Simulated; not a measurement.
# One crystal, many levels of theory: SnS2 (layers cut from the bulk crystal)

Wanted: a ladder of band gaps for SnS2 (layers cut from the bulk crystal), from density functionals to G0W0.

Calculated with an electronic-structure code; density functionals, hybrids and G0W0, plane waves, PAW.

This is a report of a sequence of runs, with most program output left out.

## Step 1: Set-up

The cell holds 3 atoms: 2 S and 1 Sn. Its edges and angles: a = 3.667 Å, b = 3.667 Å, c = 29.100 Å, α = 90.0°, β = 90.0°, γ = 120.0°. It derives from SnS2. Vacuum lies along c.

The structure was relaxed with PBE-D3(BJ). At the settings of the band run the largest force is still 0.07 eV/Å. The runs that relaxed it are not among those shown. The Coulomb interaction is cut off across the vacuum.

The logs state that the PAW files were generated under PBE.

## Step 2: PBE on the 6×6×1 mesh

Levels along a band path and on the mesh show where this functional puts the band edges.

This step: DFT, PBE, plane waves, PAW; PAW set soft_1.

input.yaml reads:

```yaml
crystal:
  lattice:
    - [3.6673868508, 0.0, 0.0]
    - [-1.8336934254, 3.1760501783, 0.0]
    - [0.0, 0.0, 29.1]
  atoms:
    - { symbol: S, position: [0.0, 0.0, 0.4490439203] }
    - { symbol: Sn, position: [0.3333333333, 0.6666666667, 0.5] }
    - { symbol: S, position: [0.6666666667, 0.3333333333, 0.5509560797] }
  periodic: [true, true, false]
kpoints:
  mp_grid: { grid: [6, 6, 1] }
  band_path:
    path:
      - [0, 0, 0]
      - [0.5, 0, 0]
      - [0.3333333333333, 0.3333333333333, 0]
      - [0, 0, 0]
    npoints: 10
hamiltonian:
  xc: pbe
  pseudopotentials: { kind: paw, paw: { folder: soft_1 } }
scf:
  occupations: { method: fermi_dirac, width: 0.02 }
  n_extra_bands: 5
output:
  eigenvalues: true
  forces: true
  stress: true
  write_density: true
  write_potential: true
  elf: true
  volumetric_format: npy
```

Command:

```sh
$ dft run input.yaml --threads 4 --pin off --max-ram 17510MiB --backend cpu --events-out ev --progress --plain --runs-dir out
```

It took 2.6 s on 4 threads of Arm Neoverse V1, shared host; peak memory 0.57 GiB; 9.3 s of CPU time.

This step gave:

| Quantity | Value |
| --- | --- |
| filled bands | 13 |
| gap | 1.572 eV |
| valence top at | k = (0.150, 0.000, 0.000) |
| conduction bottom at | M |
| least direct gap | 1.831 eV |
| cell height | 29.10 Å |
| thickness between outer atoms | 2.966 Å |
| ionisation potential (top face) | 6.767 eV |
| electron affinity (top face) | 5.196 eV |

Over mesh and path the gap is 1.572 eV, from k = (0.150, 0.000, 0.000) to k = (0.500, 0.000, 0.000). The least direct gap found is 1.831 eV, at k = (0.500, 0.000, 0.000). On the 6×6×1 mesh alone the same run gives 1.576 eV, so that mesh misses an edge of PBE: 1.576 − 1.572 = +0.004 eV.

## Step 3: PBE+SOC on the 6×6×1 mesh

This run has two-component orbitals with spin-orbit coupling.

This step: DFT, PBE with spin-orbit coupling, plane waves, PAW; PAW set soft_1.

input.yaml reads:

```yaml
crystal:
  lattice:
    - [3.6673868508, 0.0, 0.0]
    - [-1.8336934254, 3.1760501783, 0.0]
    - [0.0, 0.0, 29.1]
  atoms:
    - { symbol: S, position: [0.0, 0.0, 0.4490439203] }
    - { symbol: Sn, position: [0.3333333333, 0.6666666667, 0.5] }
    - { symbol: S, position: [0.6666666667, 0.3333333333, 0.5509560797] }
  periodic: [true, true, false]
kpoints:
  mp_grid: { grid: [6, 6, 1] }
  band_path:
    path:
      - [0.0, 0.0, 0.0]
      - [0.5, 0.0, 0.0]
      - [0.3333333333, 0.3333333333, 0.0]
      - [0.15, 0.0, 0.0]
    npoints: 1
hamiltonian:
  xc: pbe
  pseudopotentials: { kind: paw_fr, paw: { folder: soft_1 } }
scf:
  occupations: { method: fixed }
  n_extra_bands: 10
magnetization:
  noncollinear: true
  spin_orbit: true
output:
  eigenvalues: true
  forces: true
  stress: true
```

It took 8.2 s on 4 threads; peak memory 1.1 GiB.

Numbers from this step:

```yaml
gap: 1.575 eV
valence_top_at: k = (0.150, 0.000, 0.000)
conduction_bottom_at: M
least_direct_gap: 1.833 eV
cell_height: 29.10 Å
thickness_between_outer_atoms: 2.966 Å
ionisation_potential_top_face: 6.765 eV
electron_affinity_top_face: 5.190 eV
```

Over mesh and listed points the gap is 1.575 eV, from k = (0.150, 0.000, 0.000) to k = (0.500, 0.000, 0.000). The least direct gap found is 1.833 eV, at k = (0.500, 0.000, 0.000). On the 6×6×1 mesh alone the same run gives 1.579 eV, so that mesh misses an edge of PBE+SOC: 1.579 − 1.575 = +0.004 eV. PBE+SOC against PBE: 1.575 − 1.572 = +0.003 eV, with the same mesh, set of files (read in its fully relativistic form for the spin-orbit run) and cutoff, and both edges at the same k points. The spin-orbit run sees mesh and listed points alone, so its gap is an upper bound: the coupling can move an edge off these points, and the change over the zone, its sign included where it is small, is not known.

## Step 4: HSE06 on the 6×6×1 mesh

HSE06 mixes in a quarter of exact exchange at short range.

This step: DFT, HSE06, plane waves, PAW; PAW set soft_1.

input.yaml, the sections that differ from step 3:

```yaml
hamiltonian:
  xc: hse06
  pseudopotentials: { kind: paw, paw: { folder: soft_1 } }
scf:
  occupations: { method: fixed }
  n_extra_bands: 5
output:
  eigenvalues: true
  write_density: true
  write_potential: true
  elf: true
  volumetric_format: npy
# crystal, kpoints: as in step 3
# magnetization: removed
```

Elapsed: 50 s, on 4 threads; peak memory 4.2 GiB.

Numbers from this step:

```yaml
gap: 2.392 eV
valence_top_at: k = (0.150, 0.000, 0.000)
conduction_bottom_at: M
least_direct_gap: 2.680 eV
ionisation_potential_top_face: 7.392 eV
electron_affinity_top_face: 5.000 eV
exact_exchange_fraction: 0.25
```

Over mesh and listed points the gap is 2.392 eV, from k = (0.150, 0.000, 0.000) to k = (0.500, 0.000, 0.000). The least direct gap found is 2.680 eV, at k = (0.500, 0.000, 0.000). On the 6×6×1 mesh alone the same run gives 2.396 eV, so that mesh misses an edge of HSE06: 2.396 − 2.392 = +0.004 eV. HSE06 against PBE: 2.392 − 1.572 = +0.820 eV, with the same mesh, files and cutoff, and both edges at the same k points. The program's warnings for this run: xc potential rough in thin density.

## Step 5: G0W0@PBE, 6×6×1 mesh, 403 empty bands, screening to 65 eV, PAW set soft_1 files

G0W0 replaces the xc potential by a self-energy built once from the orbitals of the start. Levels are corrected in the window of bands that the input names, at points of the mesh.

This step: G0W0 on PBE, plane waves, PAW; PAW set soft_1.

input.yaml reads:

```yaml
crystal:
  lattice:
    - [3.6673868508, 0.0, 0.0]
    - [-1.8336934254, 3.1760501783, 0.0]
    - [0.0, 0.0, 29.1]
  atoms:
    - { symbol: S, position: [0.0, 0.0, 0.4490439203] }
    - { symbol: Sn, position: [0.3333333333, 0.6666666667, 0.5] }
    - { symbol: S, position: [0.6666666667, 0.3333333333, 0.5509560797] }
  periodic: [true, true, false]
kpoints:
  mp_grid: { grid: [6, 6, 1] }
hamiltonian:
  xc: pbe
  pseudopotentials: { kind: paw, paw: { folder: soft_1 } }
scf:
  occupations: { method: fixed }
  convergence: { dr2_threshold: 1.0e-10 }
gw:
  n_empty_bands: 403
  ecut_chi: 65.0
  qp_bands: [v2, c2]
  qp_kpoints: band_edges
  screening: { model: contour_deformation }
```

Elapsed: 1.7 min, on 4 threads; peak memory 2.3 GiB.

Numbers from this step:

| Quantity | Value |
| --- | --- |
| bands summed | 416 |
| plane waves in the screening matrix | 429 |
| G0W0 gap over the corrected points | 2.853 eV |
| k of the valence top | 0, 0.1667, 0 |
| k of the conduction bottom | 0, -0.5, 0 |
| starting gap on the mesh | 1.576 eV |
| Z at the valence top | 0.7322 |
| Z at the conduction bottom | 0.7674 |
| least direct G0W0 gap over the corrected points | 3.146 eV |

Over all 7 irreducible mesh points the G0W0 gap is 2.853 eV, from k = (0.000, 0.167, 0.000) to k = (0.000, -0.500, 0.000). The PBE gap of this run on the mesh is 1.576 eV. The two states that bound the G0W0 gap lie that far apart at the start, so the correction of the gap is 2.853 − 1.576 = +1.277 eV.

## Step 6: All levels together

Each gap is the least one over the points named; times are wall times on shared hosts, not benchmarks. A G0W0 time includes the run's own self-consistent start. Runs with listed points see these and the mesh alone, so an edge that moves elsewhere is missed. Rows marked * are further runs, not shown as steps, whose inputs differ from the G0W0 step on the same start in the columns given; solver thresholds can differ too. Symmetry makes (0.500, 0.000, 0.000) and (0.000, -0.500, 0.000) one point.

```tsv
level	mesh	files, cutoff	bands summed, screening	points	gap (eV)	valence top	conduction bottom	least direct gap (eV)	time
PBE	6×6×1	soft_1 PAW, 420 eV	-	mesh and path	1.572	(0.150, 0.000, 0.000)	(0.500, 0.000, 0.000)	1.831	2.6 s
PBE+SOC	6×6×1	soft_1 PAW, 420 eV	-	mesh and listed points	1.575	(0.150, 0.000, 0.000)	(0.500, 0.000, 0.000)	1.833	8.2 s
HSE06	6×6×1	soft_1 PAW, 420 eV	-	mesh and listed points	2.392	(0.150, 0.000, 0.000)	(0.500, 0.000, 0.000)	2.680	50 s
G0W0@PBE*	6×6×1	soft_1 PAW, 420 eV	179, 36 eV	all 7 irreducible mesh points	2.867	(0.000, 0.167, 0.000)	(0.000, -0.500, 0.000)	3.176	24 s
G0W0@PBE	6×6×1	soft_1 PAW, 420 eV	416, 65 eV	all 7 irreducible mesh points	2.853	(0.000, 0.167, 0.000)	(0.000, -0.500, 0.000)	3.146	1.7 min
```

## Step 7: Results

```
PBE, over mesh and path                                         : 1.572 eV
PBE+SOC, over mesh and listed points                            : 1.575 eV
HSE06, over mesh and listed points                              : 2.392 eV
G0W0@PBE (416 bands, 6×6×1), over all 7 irreducible mesh points : 2.853 eV
known limits                                                    : finite bands, screening cutoff and k mesh; no spin-orbit coupling in G0W0; screening cutoff under 40 eV in some runs
```

What this shows: The rows run from 1.572 eV (PBE) to 2.867 eV (G0W0@PBE (179 bands, 6×6×1)). They differ in bands and screening cutoff of G0W0 and the points over which the gap was sought as well as in level, so only pairs that share these are like for like. PBE+SOC against PBE: 1.575 − 1.572 = +0.003 eV, with the same mesh, set of files (read in its fully relativistic form for the spin-orbit run) and cutoff, and both edges at the same k points. The spin-orbit run sees mesh and listed points alone, so its gap is an upper bound: the coupling can move an edge off these points, and the change over the zone, its sign included where it is small, is not known. HSE06 against PBE: 2.392 − 1.572 = +0.820 eV, with the same mesh, files and cutoff, and both edges at the same k points. G0W0@PBE (416 bands, 6×6×1) moves the gap of its own start on the mesh by 2.853 − 1.576 = +1.277 eV, between the same two levels. Over mesh and path, PBE puts the valence top at k = (0.150, 0.000, 0.000), where no G0W0 correction was computed. The G0W0 gap over the whole zone is therefore not known from this run; at its settings it can only be equal to or under the 2.853 eV found, and no correction is carried over from another point. For the start itself the gap is 1.572 eV over mesh and path and 1.576 eV on the mesh of the G0W0 run. What spin-orbit coupling does to the G0W0 levels was not computed, so no sum with the G0W0 gap is formed. For G0W0@PBE: from 179 bands and 36 eV to 416 bands and 65 eV the gap moves by 2.853 − 2.867 = −0.014 eV; bands and screening cutoff rise together, so their parts are not told apart. Two runs can't test a law of convergence, so the limit is not known. The G0W0 runs are scalar-relativistic. No pair of G0W0 runs that differ in the mesh alone is shown (6×6×1 is a supercell whose nearest images lie 22 Å apart), so the error from the mesh is not known here. G0W0 is shown with one set of atomic data (soft_1 PAW), so the error from the files is not known here. A screening cutoff under 40 eV is crude: G0W0@PBE with 179 bands at 36 eV.

[Paths, hosts, dates, memory and timing lines, banners, echoed tables and standing remarks are left out of the program output.]

[Logs are printed without paths, hosts, clocks, repeated set-up lines and the standing remarks that a program may print on its own settings, such as how far it seeks lower states.]

[Runs of the session that timed out or met a known fault of the program may be left out.]

[Cells called generated may have been cut or substituted from an entry of the Crystallography Open Database or the Materials Project.]

[Hosts, paths, dates, database ids (printed as entryN), source tags and the programs' standing remarks are cut or masked in the printed files.]
